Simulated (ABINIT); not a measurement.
# Ga2O3 (C2/m): a self-consistent loop beyond G0W0, cycle by cycle, part 2 of 3

Aim: iterate the self-energy on Ga2O3 (C2/m) and follow the gap from cycle to cycle.

ABINIT 10.8.3; PBE and many-body steps on it, plane waves. Known limits of the many-body steps: not at the basis limit; no spin-orbit coupling; coarse k mesh.

So far. Step 3 (Screening, 4×4×2 mesh, 116 bands, screening to 89.8 eV): Local fields lower ε∞ by 3 %. On a Γ-centred mesh this coarse the value itself is usually too large, while a short band sum pulls it down. Step 4 (G0W0): The gap on the mesh goes from 2.46 eV to 4.10 eV, a correction of +1.64 eV.

### Step 5. evGW0, cycle 1

This step: evGW0 on PBE, plane waves, norm-conserving pseudopotentials.

Contents of run.abi:

```
acell 3*1.0 Angstrom
rprim 
  6.107000000000 -1.518550000000 0.000000000000
  6.107000000000 1.518550000000 0.000000000000
  -1.385988895900 0.000000000000 5.630008738000
ntypat 2
znucl 31 8
natom 10
typat 1 1 1 1 2 2 2 2 2 2
xred 
  0.090500000000 0.090500000000 0.794600000000
  0.909500000000 0.909500000000 0.205400000000
  0.658660000000 0.658660000000 0.314020000000
  0.341340000000 0.341340000000 0.685980000000
  0.164500000000 0.164500000000 0.109800000000
  0.835500000000 0.835500000000 0.890200000000
  0.173300000000 0.173300000000 0.563200000000
  0.826700000000 0.826700000000 0.436800000000
  0.495900000000 0.495900000000 0.256600000000
  0.504100000000 0.504100000000 0.743400000000
pp_dirpath "pseudos"
pseudos "Ga.upf, O.upf"
ecut 45
ngkpt 4 4 2
nshiftk 1
shiftk 0 0 0
kptopt 1
chksymbreak 0
istwfk *1
occopt 1
irdwfk 1
optdriver 4
nband 116
gwcalctyp 10
ecutsigx 45
symsigma 1
nkptgw 14
kptgw 
  0.0000000000 0.0000000000 0.0000000000
  0.2500000000 0.0000000000 0.0000000000
  0.5000000000 0.0000000000 0.0000000000
  0.2500000000 0.2500000000 0.0000000000
  0.5000000000 0.2500000000 0.0000000000
  -0.2500000000 0.2500000000 0.0000000000
  0.5000000000 0.5000000000 0.0000000000
  0.0000000000 0.0000000000 0.5000000000
  0.2500000000 0.0000000000 0.5000000000
  0.5000000000 0.0000000000 0.5000000000
  0.2500000000 0.2500000000 0.5000000000
  0.5000000000 0.2500000000 0.5000000000
  -0.2500000000 0.2500000000 0.5000000000
  0.5000000000 0.5000000000 0.5000000000
bdgw 
  43 68
  43 68
  43 68
  43 68
  43 68
  43 68
  43 68
  43 68
  43 68
  43 68
  43 68
  43 68
  43 68
  43 68
ecuteps 3.3
irdscr 1
ppmodel 1
indata_prefix "in"
outdata_prefix "out"
tmpdata_prefix "tmp"
```

Command:

```
> OMP_NUM_THREADS=1 mpirun -n 4 abinit run.abi > log
```

The log of the run:

```text
.Version 10.8.3 of ABINIT. v10.8.2 released Aug 2026.

 Symmetries : space group C2/m (# 12); Bravais mC (1-face-center monocl.)
[... echo of the input left out ...]
== DATASET  1 ==================================================================
-   mpi_nproc: 4, omp_nthreads: 1 (-1 if OMP is not activated)

--- !DatasetInfo
iteration_state: {dtset: 1, }
dimensions: {natom: 10, nkpt: 14, mband: 116, nsppol: 1, nspinor: 1, nspden: 1, mpw: 10196, }
cutoff_energies: {ecut:  45.0, pawecutdg:  -1.0, }
electrons: {nelect:   1.20000000E+02, charge:   0.00000000E+00, occopt:   1.00000000E+00, tsmear:   1.00000000E-02, }

 SIGMA: Calculation of the GW corrections

 Based on a program developped by R.W. Godby, V. Olevano, G. Onida, and L. Reining.
 Incorporated in ABINIT by V. Olevano, G.-M. Rignanese, and M. Torrent.
.Using double precision arithmetic ; gwpc =  8

[... cell and pseudopotentials left out ...]
--------------------------------------------------------------------------------

 ==== K-mesh for the wavefunctions ====
 Number of points in the irreducible wedge :    14
[... list of points left out ...]
 Together with  4 symmetry operations and time-reversal symmetry
 yields    32 points in the full Brillouin Zone.

 ==== Q-mesh for screening function ====
 Number of points in the irreducible wedge :    14
[... list of points left out ...]
 Together with  4 symmetry operations and time-reversal symmetry
 yields    32 points in the full Brillouin Zone.

 vcoul_init : cutoff-mode = AUXILIARY_FUNCTION
 q-points for optical limit:   1
     1)      0.000010    0.000020    0.000030
 setmesh: FFT mesh size selected  =    72x   72x   72
          total number of points  =       373248

 Number of electrons calculated from density =  120.0000; Expected =  120.0000
[...]
spin       : 1
KS_gap     :    7.550
QP_gap     :   10.121
Delta_QP_KS:    2.572
data: !SigmaeeData |
     Band     E_DFT   <VxcDFT>   E(N-1)  <Hhartree>   SigX  SigC[E(N-1)]    Z     dSigC/dE  Sig[E(N)]  DeltaE  E(N)_pert E(N)_diago
[...]
--- !SelfEnergy_ee
iteration_state: {dtset: 1, }
kpoint     : [   0.500,    0.500,    0.500, ]
spin       : 1
KS_gap     :    5.235
QP_gap     :    7.429
Delta_QP_KS:    2.194
data: !SigmaeeData |
     Band     E_DFT   <VxcDFT>   E(N-1)  <Hhartree>   SigX  SigC[E(N-1)]    Z     dSigC/dE  Sig[E(N)]  DeltaE  E(N)_pert E(N)_diago
[...]
67    14.949   -14.018    14.949    28.968    -8.076    -3.745     0.837    -0.195   -12.180     1.839    16.788    17.146
       68    15.431   -13.941    15.431    29.372    -7.751    -3.903     0.837    -0.194   -12.026     1.915    17.346    17.718

 New Fermi energy :        2.490504E-01 Ha ,    6.777006E+00 eV

 === QP Band Gaps ===
  >>>> For spin  1
   Minimum direct gap =   4.4627 [eV], located at k-point      :   0.0000  0.0000  0.0000
   Fundamental gap    =   4.4406 [eV], Top of valence bands at :   0.5000  0.5000  0.5000
                                       Bottom of conduction at :   0.0000  0.0000  0.0000

 writing QP data on file : out_QPS

 Convergence of QP corrections
 >>>>> For spin  1 <<<<<
.  kptgw no:  1; Maximum DeltaE = (  13.606   6.803) for band index: 25
.  kptgw no:  2; Maximum DeltaE = (  -0.783  -0.000) for band index: 22
.  kptgw no:  3; Maximum DeltaE = (  -0.783   0.000) for band index: 25
[...]
.  kptgw no: 13; Maximum DeltaE = (  -0.982  -0.001) for band index: 22
.  kptgw no: 14; Maximum DeltaE = (  -1.081   0.001) for band index: 22

== END DATASET(S) ==============================================================
================================================================================

 -outvars: echo values of variables after computation  --------
           etotal      0.0000000000E+00
            nband         116
             nkpt          14
          spgroup          12
 [... the other variables as echoed above ...]

 Calculation completed.
```

It took 18 min on 4 MPI ranks of Arm Neoverse V2, shared host; peak memory 13 GiB; 71 min of CPU time.

Numbers from this step:

```yaml
quasiparticle_gap_on_the_mesh: 4.440 eV
gap_of_the_density_functional_on_the_mesh: 2.462 eV
k_of_the_valence_top: 0.5, 0.5, 0.5
k_of_the_conduction_bottom: 0, 0, 0
z_at_the_valence_top: 0.791
z_at_the_conduction_bottom: 0.845
least_direct_quasiparticle_gap_on_the_computed_points: 4.462 eV
```

Against G0W0 in ABINIT (4×4×2 mesh, 116 bands, screening to 89.8 eV, Godby-Needs plasmon pole), the gap moves by +0.339 eV. This first cycle still uses the starting levels; it takes the full correction, at all points of the mesh, and its linearised value is 4.101 eV.

### Step 6. evGW0, cycle 2

The corrected levels of the last cycle go back in.

Changes to run.abi since step 5:

```diff
@@ -70,2 +70,3 @@
 ppmodel 1
+irdqps 1
 indata_prefix "in"
```

The log of the run:

```text
.Version 10.8.3 of ABINIT. v10.8.2 released Aug 2026.

 Symmetries : space group C2/m (# 12); Bravais mC (1-face-center monocl.)
[... echo of the input left out ...]
== DATASET  1 ==================================================================
-   mpi_nproc: 4, omp_nthreads: 1 (-1 if OMP is not activated)

--- !DatasetInfo
iteration_state: {dtset: 1, }
dimensions: {natom: 10, nkpt: 14, mband: 116, nsppol: 1, nspinor: 1, nspden: 1, mpw: 10196, }
cutoff_energies: {ecut:  45.0, pawecutdg:  -1.0, }
[...]
.  kptgw no:  3; Maximum DeltaE = (   0.048  -0.000) for band index: 25
[...]
.  kptgw no: 13; Maximum DeltaE = (   0.086   0.000) for band index: 23
.  kptgw no: 14; Maximum DeltaE = (   0.066  -0.001) for band index: 23

== END DATASET(S) ==============================================================
================================================================================

 -outvars: echo values of variables after computation  --------
           etotal      0.0000000000E+00
            nband         116
             nkpt          14
          spgroup          12
 [... the other variables as echoed above ...]

 Calculation completed.
```

Run time: 18 min. Hardware: 4 MPI ranks; peak memory 13 GiB; 71 min of CPU time.

This step gave:

* quasiparticle gap on the mesh: 4.385 eV
* gap of the density functional on the mesh: 2.462 eV
* k of the valence top: 0.5, 0.5, 0.5
* k of the conduction bottom: 0, 0, 0
* least direct quasiparticle gap on the computed points: 4.411 eV

Against the cycle before, the gap moves by −0.055 eV.

### Step 7. evGW0, cycle 3

run.abi is that of step 6.

The log of the run:

```text
.Version 10.8.3 of ABINIT. v10.8.2 released Aug 2026.

 Symmetries : space group C2/m (# 12); Bravais mC (1-face-center monocl.)
[... echo of the input left out ...]
== DATASET  1 ==================================================================
-   mpi_nproc: 4, omp_nthreads: 1 (-1 if OMP is not activated)

--- !DatasetInfo
iteration_state: {dtset: 1, }
dimensions: {natom: 10, nkpt: 14, mband: 116, nsppol: 1, nspinor: 1, nspden: 1, mpw: 10196, }
cutoff_energies: {ecut:  45.0, pawecutdg:  -1.0, }
[...]
.  kptgw no:  3; Maximum DeltaE = (  -0.003  -0.000) for band index: 25
[...]
.  kptgw no: 13; Maximum DeltaE = (  -0.010   0.001) for band index: 23
.  kptgw no: 14; Maximum DeltaE = (  -0.002   0.002) for band index: 26

== END DATASET(S) ==============================================================
================================================================================

 -outvars: echo values of variables after computation  --------
           etotal      0.0000000000E+00
            nband         116
             nkpt          14
          spgroup          12
 [... the other variables as echoed above ...]

 Calculation completed.
```

Elapsed: 18 min, on 4 MPI ranks; peak memory 13 GiB.

This step gave:

```yaml
quasiparticle_gap_on_the_mesh: 4.376 eV
gap_of_the_density_functional_on_the_mesh: 2.462 eV
k_of_the_valence_top: 0.5, 0.5, 0.5
k_of_the_conduction_bottom: 0, 0, 0
least_direct_quasiparticle_gap_on_the_computed_points: 4.401 eV
```

Against the cycle before, the gap moves by −0.009 eV.

### Step 8. Screening, 4×4×2 mesh, 116 bands, screening to 89.8 eV

This step: RPA screening on PBE, plane waves, norm-conserving pseudopotentials.

Contents of run.abi:

```
acell 3*1.0 Angstrom
rprim 
  6.107000000000 -1.518550000000 0.000000000000
  6.107000000000 1.518550000000 0.000000000000
  -1.385988895900 0.000000000000 5.630008738000
ntypat 2
znucl 31 8
natom 10
typat 1 1 1 1 2 2 2 2 2 2
xred 
  0.090500000000 0.090500000000 0.794600000000
  0.909500000000 0.909500000000 0.205400000000
  0.658660000000 0.658660000000 0.314020000000
  0.341340000000 0.341340000000 0.685980000000
  0.164500000000 0.164500000000 0.109800000000
  0.835500000000 0.835500000000 0.890200000000
  0.173300000000 0.173300000000 0.563200000000
  0.826700000000 0.826700000000 0.436800000000
  0.495900000000 0.495900000000 0.256600000000
  0.504100000000 0.504100000000 0.743400000000
pp_dirpath "pseudos"
pseudos "Ga.upf, O.upf"
ecut 45
ngkpt 4 4 2
nshiftk 1
shiftk 0 0 0
kptopt 1
chksymbreak 0
istwfk *1
occopt 1
irdwfk 1
optdriver 3
nband 116
ecuteps 3.3
inclvkb 2
awtr 1
symchi 1
gwcalctyp 10
mbpt_sciss 2.506 eV
nqptdm 1
qptdm 
  0 0 0
indata_prefix "in"
outdata_prefix "out"
tmpdata_prefix "tmp"
```

The log of the run:

```text
.Version 10.8.3 of ABINIT. v10.8.2 released Aug 2026.

 Symmetries : space group C2/m (# 12); Bravais mC (1-face-center monocl.)
[... echo of the input left out ...]
== DATASET  1 ==================================================================
-   mpi_nproc: 4, omp_nthreads: 1 (-1 if OMP is not activated)

--- !DatasetInfo
iteration_state: {dtset: 1, }
dimensions: {natom: 10, nkpt: 14, mband: 116, nsppol: 1, nspinor: 1, nspden: 1, mpw: 10196, }
cutoff_energies: {ecut:  45.0, pawecutdg:  -1.0, }
electrons: {nelect:   1.20000000E+02, charge:   0.00000000E+00, occopt:   1.00000000E+00, tsmear:   1.00000000E-02, }

 SCREENING: Calculation of the susceptibility and dielectric matrices

 Based on a program developped by R.W. Godby, V. Olevano, G. Onida, and L. Reining.
 Incorporated in ABINIT by V. Olevano, G.-M. Rignanese, and M. Torrent.
.Using double precision arithmetic ; gwpc =  8

[... cell and pseudopotentials left out ...]
--------------------------------------------------------------------------------

 ==== K-mesh for the wavefunctions ====
 Number of points in the irreducible wedge :    14
[... list of points left out ...]
 Together with  4 symmetry operations and time-reversal symmetry
 yields    32 points in the full Brillouin Zone.

 ==== Q-mesh for the screening function ====
 Number of points in the irreducible wedge :    14
[... list of points left out ...]
 Together with  4 symmetry operations and time-reversal symmetry
 yields    32 points in the full Brillouin Zone.

 setmesh: FFT mesh size selected  =    45x   45x   45
          total number of points  =        91125

 vcoul_init : cutoff-mode = AUXILIARY_FUNCTION
 q-points for optical limit:   1
     1)      0.000010    0.000020    0.000030

 Dielectric matrix will be calculated only for some
 selected q points provided by the user through the input variables
 nqptdm and qptdm

- screening: taking advantage of time-reversal symmetry
- Maximum band index for partially occupied states nbvw = 60
- Remaining bands to be divided among processors   nbcw = 56
- Number of bands treated by each node ~14

 rdqps: reading QP wavefunctions of the previous step
        looking for file in_QPS
 file not found, 1st iteration initialized with KS eigenelements

 screening : performing a first self-consistency
 update of the energies in W by a scissor operator
 applying a scissor operator of [eV] :   2.506

 Number of electrons calculated from density =  120.0000; Expected =  120.0000
 average of density, n =  0.170290
 r_s =    1.1192
 omega_plasma =   39.8061 [eV]

 calculating chi0 at frequencies [eV] :
  1    0.000000E+00    0.000000E+00
  2    0.000000E+00    3.980612E+01

--------------------------------------------------------------------------------
  q-point number  1        q = ( 0.000000, 0.000000, 0.000000) [r.l.u.]
--------------------------------------------------------------------------------
[... chi0 elements left out ...]
 For q-point:  0.000010 0.000020 0.000030
  dielectric constant =   3.4016
  dielectric constant without local fields =   3.5054

  Average fulfillment of the sum rule on Im[epsilon] for q-point    1 :     23.97  [%]
[... wings left out ...]
== END DATASET(S) ==============================================================
================================================================================

 -outvars: echo values of variables after computation  --------
           etotal      0.0000000000E+00
            nband         116
             nkpt          14
          spgroup          12
 [... the other variables as echoed above ...]

 Calculation completed.
```

The job ended after 2.2 min (4 MPI ranks; peak memory 7.1 GiB; 8.9 min of CPU time).

Numbers from this step:

* ε∞ with local fields, on this mesh, along the program's q direction: 3.402
* the same without local fields: 3.505
* plasma frequency: 39.81 eV
* plane waves in the screening matrix: 209

This screening uses the functional's bands under a rigid shift, the mean opening of the cycle before.

(Continued in part 3 of 3.)

[Paths, hosts, dates, memory and timing lines, banners, echoed tables and standing remarks are left out of the program output.]

[Logs are printed without paths, hosts, clocks, repeated set-up lines and the standing remarks that a program may print on its own settings, such as how far it seeks lower states.]

[Runs of the session that timed out or met a known fault of the program may be left out.]

[Hosts, paths, dates, database ids (printed as entryN), source tags and the programs' standing remarks are cut or masked in the printed files.]

[G0W0 gaps are taken among the corrected bands and points alone; a level outside them can change the order at an edge.]

[Where the unnamed code stands beside ABINIT at settings called matched, ABINIT's density can come from a denser mesh and the files from another edition; pairs whose starting gaps differed by over 0.03 eV were left out, so agreement reads better than it is.]
